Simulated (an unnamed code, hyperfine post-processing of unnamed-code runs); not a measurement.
## Muon sites in ScF3

Aim: the sites at which an implanted muon comes to rest in ScF3, and what a muon-spin experiment would see there. The muon is a hydrogen atom in the runs.

Main program and level: unnamed code; DFT, PBE, plane-wave PAW, PAW set soft_2, spin-polarised where the cell is neutral, scalar-relativistic.

Report form: the programs' logs are mostly left out.

## (1) The structure

The cell holds 17 atoms: 4 Sc, 12 F and 1 H. Cell: a = 5.244 Å, b = 5.593 Å, c = 9.084 Å, α = 74.3°, β = 90.0°, γ = 118.0°. It derives from ScF3. Nearest the centre at fractional (0.474, 0.933, 0.850): H17 at 0.00 Å, F11 at 2.14 Å, F13 at 2.21 Å, F15 at 2.22 Å, F9 at 2.22 Å, F6 at 2.24 Å, F7 at 2.32 Å, Sc3 at 2.67 Å. The cell carries charge +1.

## (2) Start at (0.474, 0.933, 0.850), cell charge +1

The muon is put into a void, 2.14 Å from the nearest atom. The cell has one electron fewer, as for a bare positive muon.

The input, input.yaml:

```yaml
crystal:
  lattice:
    - [2.62222037, 4.54181892, 0.0]
    - [0.0, -3.02787928, 4.70307]
    - [7.86666112, -4.54181892, 0.0]
  atoms:
    - { symbol: Sc, position: [0.0, 0.0, 0.0] }
    - { symbol: Sc, position: [0.5, 0.0, 0.5] }
    - { symbol: Sc, position: [0.75, 0.5, 0.75] }
    - { symbol: Sc, position: [0.25, 0.5, 0.25] }
    - { symbol: F, position: [0.67615, 0.75, 0.57385] }
    - { symbol: F, position: [0.17615, 0.75, 0.07385] }
    - { symbol: F, position: [0.17615, 0.75, 0.67615] }
    - { symbol: F, position: [0.67615, 0.75, 0.17615] }
    - { symbol: F, position: [0.7727, 0.75, 0.875] }
    - { symbol: F, position: [0.2727, 0.75, 0.375] }
    - { symbol: F, position: [0.82385, 0.25, 0.92615] }
    - { symbol: F, position: [0.32385, 0.25, 0.42615] }
    - { symbol: F, position: [0.32385, 0.25, 0.82385] }
    - { symbol: F, position: [0.82385, 0.25, 0.32385] }
    - { symbol: F, position: [0.7273, 0.25, 0.625] }
    - { symbol: F, position: [0.2273, 0.25, 0.125] }
    - { symbol: H, position: [0.47426, 0.93325, 0.84997] }
total_charge: 1
kpoints:
  mp_grid: { grid: [2, 2, 2] }
scf:
  lower_state_search: "off"
  occupations: { method: fermi_dirac, width: 0.02 }
hamiltonian:
  xc: pbe
output:
  efg: { contact_densities: true, quadrupole_moments_barn: { Sc: -0.22 } }
  forces: true
# [... lines on directions and stored grids left out ...]
relax:
  f_tol: 0.03
  max_steps: 35
```

Launch:

```console
$ dft run input.yaml --threads 2 --pin off --max-ram 5120MiB --backend cpu --events-out ev --progress --plain --runs-dir out
```

Wall time 1.9 min (2 threads of Arm Neoverse N1, shared host); peak memory 0.62 GiB; 3.7 min of CPU time.

Relaxation path:

| step | energy less that of the first step (eV) | largest force component (eV/Å) |
| --- | --- | --- |
| 1 | 0.0000 | 1.7667 |
| 2 | -1.1278 | 1.3599 |
| 3 | -1.8576 | 1.3260 |
| 4 | -2.6218 | 2.1729 |
| 5 | -3.0979 | 3.4691 |
| 6 | -3.5814 | 1.2245 |
| 7 | -3.6956 | 0.8315 |
| 8 | -3.7812 | 0.2523 |
| 9 | -3.8581 | 0.5143 |
| 10 | -3.9687 | 0.5182 |
| 11 | -4.0932 | 0.2143 |
| 12 | -4.1477 | 0.1312 |
| 13 | -4.1586 | 0.0646 |
| 14 | -4.1593 | 0.0303 |
| 15 | -4.1595 | 0.0011 |

The atoms that moved most (Å):

| atom | dx | dy | dz | length |
| --- | --- | --- | --- | --- |
| H17 | 1.174 | -0.721 | 0.296 | 1.409 |
| F6 | -0.008 | 0.380 | 0.279 | 0.472 |
| F11 | -0.139 | -0.289 | -0.316 | 0.450 |
| F5 | -0.223 | 0.218 | -0.005 | 0.311 |
| Sc3 | -0.217 | 0.058 | 0.038 | 0.228 |
| F10 | -0.193 | -0.011 | 0.087 | 0.212 |
| F13 | -0.185 | -0.038 | 0.048 | 0.195 |
| F14 | -0.154 | -0.001 | 0.080 | 0.173 |

Final coordinates:

```xyz
17
Lattice="2.6222 4.5418 0.0000 0.0000 -3.0279 4.7031 7.8667 -4.5418 0.0000" Properties=species:S:1:pos:R:3 pbc="T T T"
Sc   -0.0726    0.0453   -0.0188
Sc    5.1705    0.0447   -0.0182
Sc    7.6494   -1.4561    2.3891
Sc    2.6923   -1.4820    2.2774
F     6.0645   -1.5887    3.5226
F     1.0350   -1.4258    3.8059
F     5.7870   -4.4512    3.4104
F     3.1979    0.1274    3.4429
F     8.8934   -2.6573    3.4332
F     3.4717   -2.7464    3.6140
F     9.3069   -1.5106    0.8596
F     4.2774   -1.3501    1.1441
F     7.1448   -3.0655    1.2233
F     4.5542    1.5132    1.2560
F     6.8695   -0.1918    1.0529
F     1.4507   -0.2797    1.2315
H     9.1043   -5.2527    4.6846
```

Nearest to the muon at the end: F 1.15 Å, F 1.15 Å, F 2.47 Å, F 2.47 Å, Sc 2.62 Å, F 2.89 Å. The second moment of the nuclear dipoles gives a zero-field width Δ of 1.516 μs⁻¹; so close to fluorine the signal oscillates rather than decays.

With ¹⁹F at 1.15 Å and ¹⁹F at 1.15 Å as the nearest spin-1/2 nuclei, the zero-field signal is simulated from their dipoles alone.

Zero field, powder, muon with the nuclei of the cluster table alone, static positions. Table of muon polarisation, P(t) by time:

| time (μs) | muon polarisation, P(t) |
| --- | --- |
| 0.0 | 1.000 |
| 0.5 | 0.561 |
| 1.0 | 0.153 |
| 1.5 | 0.504 |
| 2.0 | 0.704 |
| 2.5 | 0.391 |
| 3.0 | 0.367 |
| 3.5 | 0.535 |
| 4.0 | 0.314 |
| 4.5 | 0.289 |
| 5.0 | 0.787 |
| 5.5 | 0.806 |
| 6.0 | 0.236 |
| 6.5 | 0.289 |
| 7.0 | 0.855 |
| 7.5 | 0.741 |
| 8.0 | 0.256 |
| 8.5 | 0.343 |
| 9.0 | 0.539 |
| 9.5 | 0.353 |
| 10.0 | 0.420 |
| 10.5 | 0.707 |
| 11.0 | 0.448 |
| 11.5 | 0.158 |
| 12.0 | 0.634 |
| 12.5 | 0.993 |
| 13.0 | 0.487 |
| 13.5 | 0.159 |
| 14.0 | 0.559 |
| 14.5 | 0.693 |
| 15.0 | 0.365 |

The relaxation ends 245 meV an atom lower, with a largest force component of 0.0011 eV/Å.

## (3) Start at (0.474, 0.933, 0.850), neutral cell

The muon is put into a void, 2.14 Å from the nearest atom. The cell keeps the electron, as for muonium.

input.yaml: that of step 2 with these lines changed.

```diff
@@ -22,4 +22,5 @@
     - { symbol: F, position: [0.2273, 0.25, 0.125] }
-    - { symbol: H, position: [0.47426, 0.93325, 0.84997] }
-total_charge: 1
+    - { symbol: H, position: [0.47426, 0.93325, 0.84997], spin: 0.8 }
+magnetization:
+  spin_polarized: true
 kpoints:
```

Run time: 1.8 min. Hardware: 2 threads; peak memory 0.71 GiB.

Relaxation path:

| step | energy less that of the first step (eV) | largest force component (eV/Å) |
| --- | --- | --- |
| 1 | 0.0000 | 0.4482 |
| 2 | -0.1838 | 0.2166 |
| 3 | -0.2625 | 0.0544 |
| 4 | -0.2687 | 0.0348 |
| 5 | -0.2699 | 0.0381 |
| 6 | -0.2704 | 0.0124 |
| 7 | -0.2706 | 0.0081 |

The atoms that moved most (Å):

| atom | dx | dy | dz | length |
| --- | --- | --- | --- | --- |
| H17 | -0.045 | -0.007 | -0.525 | 0.527 |
| F16 | 0.063 | 0.103 | 0.090 | 0.151 |
| F10 | -0.067 | -0.121 | 0.026 | 0.141 |
| F13 | -0.100 | -0.046 | 0.082 | 0.137 |
| F12 | 0.086 | -0.094 | 0.039 | 0.133 |
| F8 | 0.103 | -0.040 | 0.070 | 0.131 |
| F14 | -0.124 | 0.028 | 0.005 | 0.128 |
| F11 | 0.052 | -0.110 | 0.034 | 0.126 |

The relaxed structure:

```xyz
17
Lattice="2.6222 4.5418 0.0000 0.0000 -3.0279 4.7031 7.8667 -4.5418 0.0000" Properties=species:S:1:pos:R:3 pbc="T T T"
Sc    0.0269   -0.0300    0.0655
Sc    5.2206    0.0280    0.0236
Sc    7.8354   -1.5031    2.3520
Sc    2.6602   -1.5267    2.3756
F     6.2128   -1.7120    3.5362
F     1.0912   -1.8499    3.5757
F     5.7478   -4.4910    3.4983
F     3.2616   -0.0402    3.5972
F     8.9497   -2.6501    3.5727
F     3.5981   -2.8568    3.5528
F     9.4977   -1.3315    1.2101
F     4.2873   -1.3155    1.2153
F     7.2306   -3.0743    1.2574
F     4.5835    1.5415    1.1812
F     6.8655   -0.1877    1.1670
F     1.6428   -0.1892    1.2656
H     7.8848   -4.5387    3.8645
```

Nearest to the muon at the end: F 2.16 Å, F 2.17 Å, F 2.19 Å, F 2.61 Å, F 2.61 Å, F 2.70 Å. The cell keeps 1.00 μB; muon coupling A_iso 4719 MHz.

## (4) Start at (0.474, 0.750, 0.474), cell charge +1

The muon is put 1.39 Å from its nearest atom, a rough guess at a bonding site. The cell has one electron fewer, as for a bare positive muon.

input.yaml: that of step 3 with these lines changed.

```diff
@@ -22,5 +22,4 @@
     - { symbol: F, position: [0.2273, 0.25, 0.125] }
-    - { symbol: H, position: [0.47426, 0.93325, 0.84997], spin: 0.8 }
-magnetization:
-  spin_polarized: true
+    - { symbol: H, position: [0.47442, 0.75, 0.47442] }
+total_charge: 1
 kpoints:
@@ -35,3 +34,2 @@
   forces: true
-# [... lines on directions and stored grids left out ...]
 relax:
```

Wall time 51 s (2 threads); peak memory 0.59 GiB.

The steps of the relaxation:

| step | energy less that of the first step (eV) | largest force component (eV/Å) |
| --- | --- | --- |
| 1 | 0.0000 | 10.1248 |
| 2 | -3.2493 | 4.6774 |
| 3 | -4.5759 | 1.2590 |
| 4 | -4.7981 | 0.3316 |
| 5 | -4.8142 | 0.2322 |
| 6 | -4.8251 | 0.1051 |
| 7 | -4.8267 | 0.0683 |
| 8 | -4.8273 | 0.0131 |
| 9 | -4.8273 | 0.0133 |

The atoms that moved most (Å):

| atom | dx | dy | dz | length |
| --- | --- | --- | --- | --- |
| H17 | -0.007 | 0.234 | -0.435 | 0.494 |
| F10 | 0.306 | 0.153 | -0.167 | 0.381 |
| Sc2 | 0.113 | -0.149 | 0.256 | 0.317 |
| F9 | -0.197 | -0.186 | 0.128 | 0.300 |
| F5 | -0.234 | 0.060 | -0.136 | 0.277 |
| F11 | 0.163 | -0.159 | 0.098 | 0.248 |
| F15 | 0.183 | 0.116 | 0.105 | 0.241 |
| Sc4 | -0.183 | 0.073 | -0.024 | 0.198 |

Final coordinates:

```cif
data_structure
_symmetry_space_group_name_H-M 'P 1'
_symmetry_Int_Tables_number 1
_cell_length_a 5.2444
_cell_length_b 5.5935
_cell_length_c 9.0836
_cell_angle_alpha 74.296
_cell_angle_beta 90.000
_cell_angle_gamma 117.956
_cell_volume 224.05
loop_
_atom_site_label
_atom_site_type_symbol
_atom_site_fract_x
_atom_site_fract_y
_atom_site_fract_z
_atom_site_occupancy
Sc1 Sc 0.99401 0.00371 0.99373 1
Sc2 Sc 0.51340 0.05442 0.50992 1
Sc3 Sc 0.75412 0.50596 0.76507 1
Sc4 Sc 0.24216 0.49495 0.22941 1
F5 F 0.64920 0.72109 0.55305 1
F6 F 0.17619 0.74987 0.05529 1
F7 F 0.18313 0.77852 0.68237 1
F8 F 0.67699 0.74614 0.17850 1
F9 F 0.73688 0.77731 0.86190 1
F10 F 0.30945 0.71454 0.40168 1
F11 F 0.82348 0.27079 0.94696 1
F12 F 0.29358 0.24544 0.42997 1
F13 F 0.31845 0.25814 0.81119 1
F14 F 0.81350 0.26842 0.31978 1
F15 F 0.77505 0.27228 0.63241 1
F16 F 0.24870 0.23094 0.12689 1
H17 H 0.46613 0.65747 0.47632 1
```

Nearest to the muon at the end: F 1.16 Å, F 1.17 Å, F 2.21 Å, Sc 2.22 Å, Sc 2.71 Å, F 2.75 Å. The second moment of the nuclear dipoles gives a zero-field width Δ of 1.468 μs⁻¹; so close to fluorine the signal oscillates rather than decays.

## (5) Start at (0.466, 0.657, 0.476), neutral cell

The electron is added to the relaxed positive state, to see whether it binds there.

The input, input.yaml:

```yaml
crystal:
  lattice:
    - [2.62222037, 4.54181892, 0.0]
    - [0.0, -3.02787928, 4.70307]
    - [7.86666112, -4.54181892, 0.0]
  atoms:
    - { symbol: Sc, position: [-0.0059884101, 0.0037074376, -0.0062711557] }
    - { symbol: Sc, position: [0.5134023759, 0.0544246216, 0.5099198667] }
    - { symbol: Sc, position: [0.7541228161, 0.5059584878, 0.7650680893] }
    - { symbol: Sc, position: [0.2421610647, 0.4949524573, 0.2294087194] }
    - { symbol: F, position: [0.6491996965, 0.7210851983, 0.5530473114] }
    - { symbol: F, position: [0.176191396, 0.7498708008, 0.0552926276] }
    - { symbol: F, position: [0.1831295388, 0.7785227867, 0.6823651779] }
    - { symbol: F, position: [0.6769907636, 0.7461432494, 0.1784954273] }
    - { symbol: F, position: [0.7368758017, 0.7773146734, 0.8618986632] }
    - { symbol: F, position: [0.3094516959, 0.7145377835, 0.4016821091] }
    - { symbol: F, position: [0.8234800347, 0.2707921621, 0.9469609746] }
    - { symbol: F, position: [0.293578214, 0.2454435501, 0.4299689858] }
    - { symbol: F, position: [0.3184481362, 0.2581350946, 0.8111891468] }
    - { symbol: F, position: [0.8134992951, 0.2684244165, 0.3197788621] }
    - { symbol: F, position: [0.7750462763, 0.2722821168, 0.6324065953] }
    - { symbol: F, position: [0.24870221, 0.2309386217, 0.126889633] }
    - { symbol: H, position: [0.4661290947, 0.6574665416, 0.4763189664], spin: 0.8 }
magnetization:
  spin_polarized: true
kpoints:
  mp_grid: { grid: [2, 2, 2] }
scf:
  lower_state_search: "off"
  occupations: { method: fermi_dirac, width: 0.02 }
hamiltonian:
  xc: pbe
output:
  efg: { contact_densities: true, quadrupole_moments_barn: { Sc: -0.22 } }
  forces: true
# [... lines on directions and stored grids left out ...]
relax:
  f_tol: 0.03
  max_steps: 35
```

The job ended after 6.9 min (2 threads; peak memory 0.71 GiB).

The steps of the relaxation:

| step | energy less that of the first step (eV) | largest force component (eV/Å) |
| --- | --- | --- |
| 1 | 0.0000 | 0.2947 |
| 2 | -0.0449 | 0.2054 |
| 3 | -0.0753 | 0.0799 |
| 4 | -0.0791 | 0.0984 |
| 5 | -0.0828 | 0.1436 |
| 6 | -0.0856 | 0.1323 |
| 7 | -0.0988 | 0.5178 |
| 8 | -0.1181 | 0.4971 |
| 9 | -0.2119 | 0.4125 |
| 10 | -0.2533 | 0.3832 |
| 11 | -0.2705 | 0.2156 |
| 12 | -0.2843 | 0.1815 |
| 13 | -0.2897 | 0.1282 |
| 14 | -0.2948 | 0.0898 |
| 15 | -0.2961 | 0.0372 |
| 16 | -0.2963 | 0.0094 |

The atoms that moved most (Å):

| atom | dx | dy | dz | length |
| --- | --- | --- | --- | --- |
| F15 | 0.379 | 0.428 | -0.049 | 0.574 |
| Sc2 | 0.266 | -0.096 | 0.187 | 0.338 |
| H17 | -0.141 | -0.101 | 0.176 | 0.247 |
| Sc3 | -0.177 | 0.136 | -0.061 | 0.231 |
| F9 | -0.017 | -0.013 | -0.177 | 0.178 |
| F16 | -0.078 | -0.103 | -0.098 | 0.162 |
| F14 | 0.048 | -0.101 | 0.109 | 0.157 |
| Sc1 | -0.127 | 0.002 | -0.069 | 0.145 |

The relaxed structure:

```xyz
17
Lattice="2.6222 4.5418 0.0000 0.0000 -3.0279 4.7031 7.8667 -4.5418 0.0000" Properties=species:S:1:pos:R:3 pbc="T T T"
Sc   -0.1919   -0.0075   -0.0520
Sc    5.6233   -0.2449    0.4425
Sc    7.8193   -1.4457    2.3188
Sc    2.4331   -1.4577    2.2630
F     6.0653   -1.8043    3.5220
F     0.8877   -1.7597    3.4763
F     5.8909   -4.6457    3.7127
F     3.1236   -0.0117    3.4672
F     8.6959   -2.9341    3.4786
F     3.9015   -2.5966    3.4569
F     9.5300   -1.3783    1.1900
F     4.1309   -1.3632    1.1905
F     7.2490   -3.0089    1.1219
F     4.6970    1.3284    1.3718
F     7.3861    0.2515    1.2319
F     1.5727   -0.2494    0.9883
H     4.8284   -2.1383    3.2684
```

Nearest to the muon at the end: F 1.05 Å, F 1.31 Å, F 2.32 Å, Sc 2.33 Å, Sc 2.69 Å, F 2.73 Å. The cell keeps 1.00 μB; muon coupling A_iso -3.236 MHz.

## (6) The sites together

| start | cell charge | energy above the lowest of this charge (eV) | nearest atoms (Å) | A_iso (MHz) | Δ (μs⁻¹) |
| --- | --- | --- | --- | --- | --- |
| 1 | +1 | 0.00 | F 1.15, F 1.15 | - | 1.516 |
| 1 | 0 | 0.00 | F 2.16, F 2.17 | 4719 | - |
| 2 | +1 | 0.37 | F 1.16, F 1.17 | - | 1.468 |
| 2 | 0 | 0.84 | F 1.05, F 1.31 | -3.236 | - |

## (7) Summary of results

| Property | Result |
| --- | --- |
| lowest site found, positive muon | F 1.15, F 1.15 Å; Δ 1.516 μs⁻¹ |
| lowest site found, muonium | F 2.16, F 2.17 Å; A_iso 4719 MHz |

**Reading.** The positive muon sits between two fluorines, the F–μ–F state. The lowest neutral state keeps 106 % of free muonium's measured coupling (4463 MHz, which PBE overshoots by a few per cent), a compact atom in a cage. In zero field the polarisation of the positive muon would oscillate slowly, by dipolar coupling to the two nearest spins. Free of nuclear spins, muonium would precess near 14 MHz per mT in a weak transverse field; couplings to neighbouring nuclei split and damp that line. Only a few starting points were tried, so a lower site may exist. The muon is held at rest: its zero-point motion, several tenths of an eV, can reorder sites and changes contact couplings. A charged cell sits in a uniform background, and the muon's images lie only 5.2 Å apart, which can shift site energies by tenths of an eV. Semilocal functionals tend to spread the electron of a neutral centre too far.

[Logs are printed without paths, hosts, clocks, repeated set-up lines and the standing remarks that a program may print on its own settings, such as how far it seeks lower states.]

[Hosts, paths, dates, database ids (printed as entryN), source tags and the programs' standing remarks are cut or masked in the printed files.]
